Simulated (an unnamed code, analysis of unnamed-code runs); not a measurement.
# Li_i (4-fold void) in Li2ZnCl4 (Fd-3m), charge −1

One charge state (−1) of a self-interstitial in Li2ZnCl4 (Fd-3m), run in a cell of 56 host atoms with 1 Li put in.

Method: plane-wave PAW DFT, PBEsol; relaxation and single points of a defect supercell at fixed charge in a uniform background, in the unnamed code.

**1. The structure**

The cell holds 57 atoms: 17 Li, 8 Zn and 32 Cl. Cell: a = 10.232 Å, b = 10.232 Å, c = 10.232 Å, α = 90.0°, β = 90.0°, γ = 90.0°. It derives from Li2ZnCl4 (space group Fd-3m). Nearest the centre at fractional (0.125, 0.409, 0.341): Li57 at 0.00 Å, Zn21 at 2.27 Å, Zn18 at 2.27 Å, Cl49 at 2.27 Å, Cl46 at 2.27 Å, Cl31 at 2.64 Å, Cl33 at 2.64 Å, Cl41 at 2.96 Å. The cell carries charge −1.

The host's dielectric constants go in as inputs: 3.24 for the electrons alone, 8.04 with the ions, from a response run on this crystal (DFPT, PBEsol) at that run's own cell.

The cell's shortest repeat is 10.2 Å.

**2. Geometry, PBEsol**

Each atom starts 0.05 Å or so off its site in a random direction: a symmetric start keeps its symmetry, and would miss off-centre moves and Jahn–Teller distortions. Forces are taken at the zone centre alone. The cell holds 1 electron more than the neutral one, with a uniform background that keeps it neutral on the whole.

File qm1.relax_smeared/input.yaml:

```yaml
crystal:
  lattice:
    - [10.23227833, 0.0, 0.0]
    - [0.0, 10.23227833, 0.0]
    - [0.0, 0.0, 10.23227833]
  atoms:
    - { symbol: Li, position: [0.375, 0.375, 0.625] }
    - { symbol: Li, position: [0.375, 0.875, 0.125] }
    - { symbol: Li, position: [0.875, 0.375, 0.125] }
    - { symbol: Li, position: [0.875, 0.875, 0.625] }
    - { symbol: Li, position: [0.375, 0.125, 0.875] }
    - { symbol: Li, position: [0.375, 0.625, 0.375] }
    - { symbol: Li, position: [0.875, 0.125, 0.375] }
    - { symbol: Li, position: [0.875, 0.625, 0.875] }
    - { symbol: Li, position: [0.125, 0.125, 0.625] }
    - { symbol: Li, position: [0.125, 0.625, 0.125] }
    - { symbol: Li, position: [0.625, 0.125, 0.125] }
    - { symbol: Li, position: [0.625, 0.625, 0.625] }
    - { symbol: Li, position: [0.125, 0.375, 0.875] }
    - { symbol: Li, position: [0.125, 0.875, 0.375] }
    - { symbol: Li, position: [0.625, 0.375, 0.375] }
    - { symbol: Li, position: [0.625, 0.875, 0.875] }
    - { symbol: Zn, position: [0.0, 0.0, 0.0] }
    - { symbol: Zn, position: [0.0, 0.5, 0.5] }
    - { symbol: Zn, position: [0.5, 0.0, 0.5] }
    - { symbol: Zn, position: [0.5, 0.5, 0.0] }
    - { symbol: Zn, position: [0.25, 0.25, 0.25] }
    - { symbol: Zn, position: [0.25, 0.75, 0.75] }
    - { symbol: Zn, position: [0.75, 0.25, 0.75] }
    - { symbol: Zn, position: [0.75, 0.75, 0.25] }
    - { symbol: Cl, position: [0.37837204, 0.12162796, 0.12162796] }
    - { symbol: Cl, position: [0.37837204, 0.62162796, 0.62162796] }
    - { symbol: Cl, position: [0.87837204, 0.12162796, 0.62162796] }
    - { symbol: Cl, position: [0.87837204, 0.62162796, 0.12162796] }
    - { symbol: Cl, position: [0.37162796, 0.37162796, 0.87162796] }
    - { symbol: Cl, position: [0.37162796, 0.87162796, 0.37162796] }
    - { symbol: Cl, position: [0.87162796, 0.37162796, 0.37162796] }
    - { symbol: Cl, position: [0.87162796, 0.87162796, 0.87162796] }
    - { symbol: Cl, position: [0.37837204, 0.37837204, 0.37837204] }
    - { symbol: Cl, position: [0.37837204, 0.87837204, 0.87837204] }
    - { symbol: Cl, position: [0.87837204, 0.37837204, 0.87837204] }
    - { symbol: Cl, position: [0.87837204, 0.87837204, 0.37837204] }
    - { symbol: Cl, position: [0.37162796, 0.12837204, 0.62837204] }
    - { symbol: Cl, position: [0.37162796, 0.62837204, 0.12837204] }
    - { symbol: Cl, position: [0.87162796, 0.12837204, 0.12837204] }
    - { symbol: Cl, position: [0.87162796, 0.62837204, 0.62837204] }
    - { symbol: Cl, position: [0.12837204, 0.37162796, 0.62837204] }
    - { symbol: Cl, position: [0.12837204, 0.87162796, 0.12837204] }
    - { symbol: Cl, position: [0.62837204, 0.37162796, 0.12837204] }
    - { symbol: Cl, position: [0.62837204, 0.87162796, 0.62837204] }
    - { symbol: Cl, position: [0.12837204, 0.12837204, 0.87162796] }
    - { symbol: Cl, position: [0.12837204, 0.62837204, 0.37162796] }
    - { symbol: Cl, position: [0.62837204, 0.12837204, 0.37162796] }
    - { symbol: Cl, position: [0.62837204, 0.62837204, 0.87162796] }
    - { symbol: Cl, position: [0.12162796, 0.37837204, 0.12162796] }
    - { symbol: Cl, position: [0.12162796, 0.87837204, 0.62162796] }
    - { symbol: Cl, position: [0.62162796, 0.37837204, 0.62162796] }
    - { symbol: Cl, position: [0.62162796, 0.87837204, 0.12162796] }
    - { symbol: Cl, position: [0.12162796, 0.12162796, 0.37837204] }
    - { symbol: Cl, position: [0.12162796, 0.62162796, 0.87837204] }
    - { symbol: Cl, position: [0.62162796, 0.12162796, 0.87837204] }
    - { symbol: Cl, position: [0.62162796, 0.62162796, 0.37837204] }
    - { symbol: Li, position: [0.125, 0.408707, 0.341293] }
  host:
    repeats: [1, 1, 1]
    atoms:
      - { symbol: Li, position: [0.375, 0.375, 0.625] }
      - { symbol: Li, position: [0.375, 0.875, 0.125] }
      # ... 54 more atoms of the perfect host
total_charge: -1
basis:
  ecutwfc: 420
  xc_grid: 2
hamiltonian:
  xc: pbesol
  pseudopotentials: { kind: paw, paw: { folder: soft_1 }, xc_functional: pbe }
kpoints:
  mp_grid: { grid: [1, 1, 1] }
scf:
  occupations: { method: fermi_dirac, width: 0.01 }
  max_iter: 60
output:
  forces: true
  charged_corrections:
    epsilon: 3.24
    static_epsilon: 8.04
    defect_position: [0.125, 0.408707, 0.341293]
relax:
  f_tol: 0.01
  max_steps: 80
  random_displacement: { amplitude: 0.05, seed: 6031 }
checkpoint:
  write: "../qm1.relax_smeared.run"
  compress: false
  write_wavefunctions: true
  write_every: 100000
```

Launch:

```bash
> dft run input.yaml --threads 4 --pin off --max-ram 7536MiB --backend cpu --events-out ev --progress --plain --runs-dir out
```

Numbers of over 12 decimals in the logs are rounded to 6 here.

The log of the run:

```text
[... repeated set-up lines and file paths are left out, and long positions are rounded to six places ...]
Engine: dft, aarch64-unknown-linux-gnu
Pseudopotentials: kind: paw
Pseudopotential: Li, paw, valence charge 3, recommended cutoff 420 eV (normal), soft_1/Li.paw
Pseudopotential: Zn, paw, valence charge 12, recommended cutoff 420 eV (normal), soft_1/Zn.paw
Pseudopotential: Cl, paw, valence charge 7, recommended cutoff 420 eV (normal), soft_1/Cl.paw
Functional definition: PBEsol
  exchange = pbesol_x
  correlation = pbesol_c
Crystal: 57 atoms, lattice volume = 1071.315 Å³
Basis set: ecut = 420 eV, 20863 PW (Γ), exchange–correlation on 144×144×144 points (8 copies of the dense FFT grid, shifted against one another)
Bands: 243, of which v1, the nominal top of the filled ones, is band 186 counted from 1 (185 counted from 0)
Symmetry: 1 space group operations
k-points: 1
Non-local potential: Li, projectors of the file, l = 0: 3, l = 1: 2, l = 2: 1
Non-local potential: Zn, projectors of the file, l = 0: 2, l = 1: 2, l = 2: 3, l = 3: 1
Non-local potential: Cl, projectors of the file, l = 0: 2, l = 1: 2, l = 2: 1
PAW form: soft (Blöchl's): semilocal exchange-correlation on the pseudo side does not see the compensation charge
PAW frozen core: Zn, regenerated for the run's functional, and the local potential with it (the file was generated under x = pbe(κ = 0.804, μ = 0.219515), c = pbe(β = 0.066725))
PAW frozen core: Cl, regenerated for the run's functional, and the local potential with it (the file was generated under x = pbe(κ = 0.804, μ = 0.219515), c = pbe(β = 0.066725))
PAW one-centre angular grid: Li, 110 points (default); XC on 64 Gauss nodes
PAW one-centre angular grid: Zn, 590 points (default); XC on 64 Gauss nodes
PAW one-centre angular grid: Cl, 110 points (default); XC on 64 Gauss nodes
Initial density: superposition of atomic densities (chi_scale 0.1, normalization cell, long waves kept (reshape's long-wave potential 0.22 eV rms))
Initial wavefunctions: pseudopotential atomic-orbital guess
Functional: x = pbesol(κ = 0.804, μ = 0.123457), c = pbesol(β = 0.046)
SCF iter   1: F=—  HF=-63738.418223 eV  |F-HF|=—  |Δ(HF+E_count)|=         —  Δρ=8.00e-2  dr2=4.88e1  ethr=3.10e-3  ⟨swp⟩=8.0  Hψ=1316  notcnv=0  defer=43
preconditioner: auto → Resta (q_TF=auto, 2.287 Å⁻¹)  ε∞=3.4  [insulator: Δε(μ)=0.067 eV  Ē_g=13.497 eV  σ=0.010 eV  W_gap=0.93  n_scr=202 (ndim 8)  ℏωp=20.9 eV  f_vac=0.000  D(μ)=13.22/eV (n_scr^D=56)  ε∞_Penn≈3.4]
SCF iter   2: F=—  HF=-63723.326761 eV  |F-HF|=—  |Δ(HF+E_count)|=    1.51e1  Δρ=1.41e-2  dr2=2.58e0  ethr=3.10e-3  ⟨swp⟩=5.0  Hψ=568  notcnv=0  defer=50
SCF iter   3: F=—  HF=-63721.688587 eV  |F-HF|=—  |Δ(HF+E_count)|=    1.64e0  Δρ=1.04e-2  dr2=1.37e0  ethr=6.92e-4  ⟨swp⟩=3.0  Hψ=426  notcnv=0  defer=50
SCF iter   4: F=—  HF=-63721.540702 eV  |F-HF|=—  |Δ(HF+E_count)|=   1.48e-1  Δρ=5.73e-3  dr2=2.93e-1  ethr=3.69e-4  ⟨swp⟩=3.0  Hψ=343  notcnv=0  defer=50
SCF iter   5: F=—  HF=-63721.646162 eV  |F-HF|=—  |Δ(HF+E_count)|=   1.05e-1  Δρ=4.05e-3  dr2=3.88e-1  ethr=7.86e-5  ⟨swp⟩=3.0  Hψ=339  notcnv=0  defer=50
SCF iter   6: F=—  HF=-63721.625996 eV  |F-HF|=—  |Δ(HF+E_count)|=   2.02e-2  Δρ=1.55e-3  dr2=1.55e-2  ethr=7.86e-5  ⟨swp⟩=2.0  Hψ=337  notcnv=0  defer=50
SCF iter   7: F=—  HF=-63721.623518 eV  |F-HF|=—  |Δ(HF+E_count)|=   2.48e-3  Δρ=5.53e-4  dr2=3.04e-3  ethr=4.17e-6  ⟨swp⟩=3.0  Hψ=338  notcnv=0  defer=50
SCF iter   8: F=—  HF=-63721.624155 eV  |F-HF|=—  |Δ(HF+E_count)|=   6.37e-4  Δρ=3.11e-4  dr2=6.22e-4  ethr=8.18e-7  ⟨swp⟩=2.0  Hψ=333  notcnv=0  defer=50
SCF iter   9: F=—  HF=-63721.626040 eV  |F-HF|=—  |Δ(HF+E_count)|=   1.89e-3  Δρ=8.67e-5  dr2=7.67e-5  ethr=1.67e-7  ⟨swp⟩=2.0  Hψ=380  notcnv=0  defer=50
SCF iter  10: F=—  HF=-63721.626044 eV  |F-HF|=—  |Δ(HF+E_count)|=   4.00e-6  Δρ=2.96e-5  dr2=9.24e-6  ethr=2.06e-8  ⟨swp⟩=2.0  Hψ=330  notcnv=0  defer=50
SCF iter  11: F=-63721.626044 eV  HF=-63721.626044 eV  |F-HF|=1.24e-7  |Δ(HF+E_count)|=   7.64e-8  Δρ=1.12e-5  dr2=1.30e-6  ethr=6.72e-10  ⟨swp⟩=5.0  Hψ=749  notcnv=0
SCF 1 converged in 11 iterations: F = -63721.626044 eV  dr2 = 1.30e-6
  greatest PAW one-centre occupation: 1.000 electrons in one spin orbital (limit 2), on the Li atom at site 56 (counted from 0), in its partial waves of l = 0
relax step   1: F+E_penalty+E_count = -63721.62604397 eV  Δ(F+E_penalty+E_count) = +0.000e0 eV  max|allowed force component| = 1.432e0 eV/Å  Δτ_max = 0.0000 Å  (11 SCF iters, dr2 threshold 2.50e-6 eV, accepted)
[... the SCF cycles and remarks between the steps are left out from here to the last step ...]
relax step   2: F+E_penalty+E_count = -63722.37823043 eV  Δ(F+E_penalty+E_count) = -7.522e-1 eV  max|allowed force component| = 8.704e-1 eV/Å  Δτ_max = 0.1732 Å  (6 SCF iters, dr2 threshold 1.00e-4 eV, accepted)
relax step   3: F+E_penalty+E_count = -63722.73094742 eV  Δ(F+E_penalty+E_count) = -3.527e-1 eV  max|allowed force component| = 1.776e-1 eV/Å  Δτ_max = 0.1918 Å  (6 SCF iters, dr2 threshold 4.73e-5 eV, accepted)
relax step   4: F+E_penalty+E_count = -63722.78479581 eV  Δ(F+E_penalty+E_count) = -5.385e-2 eV  max|allowed force component| = 4.969e-2 eV/Å  Δτ_max = 0.2000 Å  (7 SCF iters, dr2 threshold 1.97e-6 eV, accepted)
relax step   5: F+E_penalty+E_count = -63722.79247282 eV  Δ(F+E_penalty+E_count) = -7.677e-3 eV  max|allowed force component| = 9.396e-3 eV/Å  Δτ_max = 0.1275 Å  (7 SCF iters, dr2 threshold 1.54e-7 eV, accepted)
relax step   6: F+E_penalty+E_count = -63722.79247290 eV  Δ(F+E_penalty+E_count) = -7.756e-8 eV  max|allowed force component| = 9.291e-3 eV/Å  Δτ_max = 0.0000 Å  (6 SCF iters, accepted)
relax step   7: F+E_penalty+E_count = -63722.79264294 eV  Δ(F+E_penalty+E_count) = -1.700e-4 eV  max|allowed force component| = 1.785e-2 eV/Å  Δτ_max = 0.0501 Å  (7 SCF iters, accepted)
relax step   8: F+E_penalty+E_count = -63722.79278452 eV  Δ(F+E_penalty+E_count) = -1.416e-4 eV  max|allowed force component| = 1.069e-2 eV/Å  Δτ_max = 0.0087 Å  (6 SCF iters, dr2 threshold 3.12e-7 eV, accepted)
relax step   9: F+E_penalty+E_count = -63722.79339540 eV  Δ(F+E_penalty+E_count) = -6.109e-4 eV  max|allowed force component| = 9.571e-3 eV/Å  Δτ_max = 0.0145 Å  (8 SCF iters, accepted)
relax step  10: F+E_penalty+E_count = -63722.79407437 eV  Δ(F+E_penalty+E_count) = -6.790e-4 eV  max|allowed force component| = 1.327e-2 eV/Å  Δτ_max = 0.0044 Å  (7 SCF iters, accepted)
relax step  11: F+E_penalty+E_count = -63722.80496047 eV  Δ(F+E_penalty+E_count) = -1.089e-2 eV  max|allowed force component| = 8.157e-2 eV/Å  Δτ_max = 0.0485 Å  (10 SCF iters, dr2 threshold 1.41e-7 eV, accepted)
relax step  12: F+E_penalty+E_count = -63722.82911034 eV  Δ(F+E_penalty+E_count) = -2.415e-2 eV  max|allowed force component| = 1.369e-1 eV/Å  Δτ_max = 0.0606 Å  (7 SCF iters, dr2 threshold 6.65e-6 eV, accepted)
relax step  13: F+E_penalty+E_count = -63722.79684340 eV  Δ(F+E_penalty+E_count) = +3.227e-2 eV  max|allowed force component| = 2.308e-1 eV/Å  Δτ_max = 0.1958 Å  (8 SCF iters, dr2 threshold 1.87e-5 eV, rejected (line search))
relax step  14: F+E_penalty+E_count = -63722.92636740 eV  Δ(F+E_penalty+E_count) = -9.726e-2 eV  max|allowed force component| = 1.533e-1 eV/Å  Δτ_max = 0.0960 Å  (10 SCF iters, accepted)
relax step  15: F+E_penalty+E_count = -63723.02253646 eV  Δ(F+E_penalty+E_count) = -9.617e-2 eV  max|allowed force component| = 1.097e-1 eV/Å  Δτ_max = 0.0975 Å  (6 SCF iters, dr2 threshold 2.35e-5 eV, accepted)
relax step  16: F+E_penalty+E_count = -63723.09808105 eV  Δ(F+E_penalty+E_count) = -7.554e-2 eV  max|allowed force component| = 9.956e-2 eV/Å  Δτ_max = 0.1500 Å  (7 SCF iters, dr2 threshold 6.16e-6 eV, accepted)
relax step  17: F+E_penalty+E_count = -63723.11065281 eV  Δ(F+E_penalty+E_count) = -1.257e-2 eV  max|allowed force component| = 1.695e-1 eV/Å  Δτ_max = 0.2000 Å  (8 SCF iters, dr2 threshold 5.07e-6 eV, accepted)
relax step  18: F+E_penalty+E_count = -63723.09778127 eV  Δ(F+E_penalty+E_count) = +1.287e-2 eV  max|allowed force component| = 1.342e-1 eV/Å  Δτ_max = 0.0539 Å  (6 SCF iters, dr2 threshold 2.37e-5 eV, rejected (line search))
relax step  19: F+E_penalty+E_count = -63723.12489632 eV  Δ(F+E_penalty+E_count) = -1.424e-2 eV  max|allowed force component| = 8.508e-2 eV/Å  Δτ_max = 0.0270 Å  (9 SCF iters, accepted)
relax step  20: F+E_penalty+E_count = -63723.12866489 eV  Δ(F+E_penalty+E_count) = -3.769e-3 eV  max|allowed force component| = 2.173e-2 eV/Å  Δτ_max = 0.0354 Å  (6 SCF iters, dr2 threshold 1.82e-6 eV, accepted)
relax step  21: F+E_penalty+E_count = -63723.12956151 eV  Δ(F+E_penalty+E_count) = -8.966e-4 eV  max|allowed force component| = 1.220e-2 eV/Å  Δτ_max = 0.0313 Å  (7 SCF iters, accepted)
SCF iter   1: F=—  HF=-63723.128954 eV  |F-HF|=—  |Δ(HF+E_count)|=         —  Δρ=2.32e-4  dr2=5.36e-4  ethr=1.15e-6  ⟨swp⟩=6.0  Hψ=673  notcnv=0  defer=52
SCF iter   2: F=—  HF=-63723.128884 eV  |F-HF|=—  |Δ(HF+E_count)|=   7.00e-5  Δρ=1.16e-4  dr2=1.06e-4  ethr=1.44e-7  ⟨swp⟩=2.0  Hψ=369  notcnv=0  defer=52
SCF iter   3: F=—  HF=-63723.128890 eV  |F-HF|=—  |Δ(HF+E_count)|=   6.39e-6  Δρ=2.02e-5  dr2=4.01e-6  ethr=2.85e-8  ⟨swp⟩=3.0  Hψ=374  notcnv=0  defer=52
SCF iter   4: F=—  HF=-63723.129759 eV  |F-HF|=—  |Δ(HF+E_count)|=   8.69e-4  Δρ=1.72e-5  dr2=1.75e-6  ethr=1.08e-9  ⟨swp⟩=2.0  Hψ=377  notcnv=0  defer=52
SCF iter   5: F=—  HF=-63723.129758 eV  |F-HF|=—  |Δ(HF+E_count)|=   7.05e-7  Δρ=4.53e-6  dr2=1.69e-7  ethr=4.70e-10  ⟨swp⟩=2.0  Hψ=328  notcnv=0  defer=52
SCF iter   6: F=-63723.129758 eV  HF=-63723.129758 eV  |F-HF|=1.35e-8  |Δ(HF+E_count)|=   4.97e-8  Δρ=1.32e-6  dr2=1.77e-8  ethr=2.69e-11  ⟨swp⟩=4.0  Hψ=753  notcnv=0
SCF 22 converged in 6 iterations: F = -63723.129758 eV  dr2 = 1.77e-8
relax step  22: F+E_penalty+E_count = -63723.12975831 eV  Δ(F+E_penalty+E_count) = -1.968e-4 eV  max|allowed force component| = 2.975e-3 eV/Å  Δτ_max = 0.0107 Å  (6 SCF iters, accepted)
NSCF: frozen V_eff on 1 k-points
the band table was solved once a step of the walk had ended and its energy, with any forces and stress, was formed, with the checks that follow a solve (1210 applications of the Hamiltonian). They found nothing against the state; [...]
SCF converged after 6 iterations
Free energy (F): -63723.129758 eV
Harris-Foulkes:  -63723.129758 eV  (|F-HF|=1.35e-8)
Internal energy: -63723.129758 eV  (E = F + TS)
E sigma→0 (E₀):  -63723.129758 eV
Fermi energy:    6.007398 eV
--- Per-component energies (eV) ---
  E_band       = -2141.287866
  E_kinetic    = 6372.152313
  E_local      = -28047.889044  (includes V_loc(G=0)·N_el)
  E_nonlocal   = 7272.203262
  E_hartree    = 10180.592189
  E_xc         = -4192.965307
  E_vxc        = -4340.939359  (∫ρ·V_xc dr)
  E_paw        = -35810.266501  (= ΣΔE_a)
  E_vpaw       = -3758.004269  (= ΣTr[D̂ρ^β])
  E_aug_tail   = 0.005789  (compensation charges beyond the density's cutoff)
  E_ewald      = -19505.851136
  E_core_change = 8.888677  (= ΣΔE_core)
  E_smearing   = -0.000000  (= −TS)
  E_closure    = 0.000000  (closes the sum)
  E_deformation_potential = -10.913734  (in the stress; not in F)
  Σ components = -63723.129758   (vs F -63723.129758, Δ=0.00e0)
--- Forces (eV/Å), atoms counted from 1 ---
  atom   1  Li     0.00021618     0.00015680    -0.00034801
  atom   2  Li    -0.00021677    -0.00149550     0.00028932
  [... 7 atoms left out ...]
  atom  10  Li     0.00037878    -0.00067573     0.00053368
  [... 7 atoms left out ...]
  atom  18  Zn    -0.00010698     0.00059711    -0.00001869
  [... 2 atoms left out ...]
  atom  21  Zn     0.00132351    -0.00155015    -0.00111035
  [... 9 atoms left out ...]
  atom  31  Cl     0.00028634     0.00053295    -0.00057515
  [... 1 atom left out ...]
  atom  33  Cl    -0.00083417    -0.00003130    -0.00024114
  [... 7 atoms left out ...]
  atom  41  Cl     0.00059133     0.00005797    -0.00010302
  [... 4 atoms left out ...]
  atom  46  Cl    -0.00063472    -0.00061149     0.00015532
  [... 2 atoms left out ...]
  atom  49  Cl    -0.00001675     0.00016063     0.00128062
  [... 3 atoms left out ...]
  atom  53  Cl     0.00040005     0.00029953    -0.00054703
  [... 3 atoms left out ...]
  atom  57  Li    -0.00149198     0.00038538     0.00208492
  max |Σ_I F_I| component: 8.44e-5 eV/Å
--- Charged-cell corrections in eV (Makov–Payne, q = -1.000 e, ε = 8.040) ---
  F (periodic)     = -63723.129758  (uncorrected; the corrections below are reported, never added to it)
  E_corr1          = +0.248312  (monopole, q²α_M/2εL)
  F Makov-Payne    = -63722.881446  (F + E_corr1; no measured alignment; for a localised charge, not one spread in a band: unchecked)
  no potential alignment in this run, which stands beside a crystal: run the host's input off dft write-host-input, and read the two finished runs by dft place-levels (neither reads a slab, a wire or a sheet, whose cell leaves a vacuum)
--- Band table (eV) ---
  k-point 0: bands = ["-40.7836", "-40.6913", "-40.6908", "-40.6899", [... 235 left out ...] "11.9200", "12.0181", "12.0363", "12.0385"]
--- Relaxed structure (22 steps of the walk, 20 accepted, 0 SCFs on fresh bases) ---
  F+E_penalty+E_count = -63723.12975831 eV   max|allowed force component| = 2.975e-3 eV/Å
  atoms:
    - { symbol: Li, position: [0.378349, 0.382011, 0.627632] }
    - { symbol: Li, position: [0.383622, 0.859925, 0.115018] }
    [... 7 atoms left out ...]
    - { symbol: Li, position: [0.117599, 0.628894, 0.120054] }
    [... 7 atoms left out ...]
    - { symbol: Zn, position: [-0.014322, 0.513969, 0.512965] }
    [... 2 atoms left out ...]
    - { symbol: Zn, position: [0.287908, 0.213330, 0.210205] }
    [... 9 atoms left out ...]
    - { symbol: Cl, position: [0.873193, 0.377993, 0.376792] }
    [... 1 atom left out ...]
    - { symbol: Cl, position: [0.383807, 0.400777, 0.399732] }
    [... 7 atoms left out ...]
    - { symbol: Cl, position: [0.121796, 0.378004, 0.625511] }
    [... 4 atoms left out ...]
    - { symbol: Cl, position: [0.121821, 0.626295, 0.376781] }
    [... 2 atoms left out ...]
    - { symbol: Cl, position: [0.098695, 0.400988, 0.114571] }
    [... 3 atoms left out ...]
    - { symbol: Cl, position: [0.099525, 0.116630, 0.399114] }
    [... 3 atoms left out ...]
    - { symbol: Li, position: [0.151325, 0.349461, 0.346913] }
```

The job ended after 1.8 min (4 threads of Arm Neoverse V2, shared host; peak memory 1.1 GiB).

Step by step:

| step | energy less that of the first step (eV) | largest force component (eV/Å) |
| --- | --- | --- |
| 1 | 0.0000 | 1.4318 |
| 2 | -0.7522 | 0.8704 |
| 3 | -1.1049 | 0.1776 |
| 4 | -1.1588 | 0.0497 |
| 5 | -1.1664 | 0.0094 |
| 6 | -1.1664 | 0.0093 |
| 7 | -1.1666 | 0.0179 |
| 8 | -1.1667 | 0.0107 |
| 9 | -1.1674 | 0.0096 |
| 10 | -1.1680 | 0.0133 |
| 11 | -1.1789 | 0.0816 |
| 12 | -1.2031 | 0.1369 |
| 13 | -1.1708 | 0.2308 |
| 14 | -1.3003 | 0.1533 |
| 15 | -1.3965 | 0.1097 |
| 16 | -1.4720 | 0.0996 |
| 17 | -1.4846 | 0.1695 |
| 18 | -1.4717 | 0.1342 |
| 19 | -1.4989 | 0.0851 |
| 20 | -1.5026 | 0.0217 |
| 21 | -1.5035 | 0.0122 |
| 22 | -1.5037 | 0.0030 |

Relaxation steps 13, 18 were tried and not accepted.

The atoms that moved most (Å, from the sites as typed, ahead of the random displacement, the mean shift of all atoms taken out):

| atom | dx | dy | dz | length |
| --- | --- | --- | --- | --- |
| Cl25 | 0.440 | -0.438 | -0.445 | 0.764 |
| Zn21 | 0.392 | -0.372 | -0.403 | 0.674 |
| Li57 | 0.274 | -0.603 | 0.062 | 0.665 |
| Cl49 | -0.230 | 0.234 | -0.068 | 0.336 |
| Cl33 | 0.060 | 0.232 | 0.223 | 0.328 |
| Cl53 | -0.222 | -0.048 | 0.217 | 0.314 |
| Zn18 | -0.142 | 0.146 | 0.137 | 0.246 |
| Li5 | 0.092 | -0.088 | -0.159 | 0.204 |

The largest force component ends at 0.0030 eV/Å, within the tolerance of 0.01 eV/Å. The energy fell by 1.50 eV, counted from the randomly displaced start.

Neighbours of Li57 at the end:

| atom | distance (Å) |
| --- | --- |
| Zn21 | 2.419 |
| Cl49 | 2.494 |
| Cl33 | 2.495 |
| Cl53 | 2.498 |
| Cl46 | 2.865 |
| Cl31 | 2.877 |
| Cl41 | 2.881 |
| Zn18 | 2.931 |

[end of part 1 of 2]

[Logs are printed without paths, hosts, clocks, repeated set-up lines and the standing remarks that a program may print on its own settings, such as how far it seeks lower states.]

[Hosts, paths, dates, database ids (printed as entryN), source tags and the programs' standing remarks are cut or masked in the printed files.]

[A defect's name tells the site on which it was built; relaxed atoms can leave that site.]

[For some hosts the program warned that the k-mesh of the response run may be too coarse for force constants and the static dielectric constant; such warnings are not shown here.]
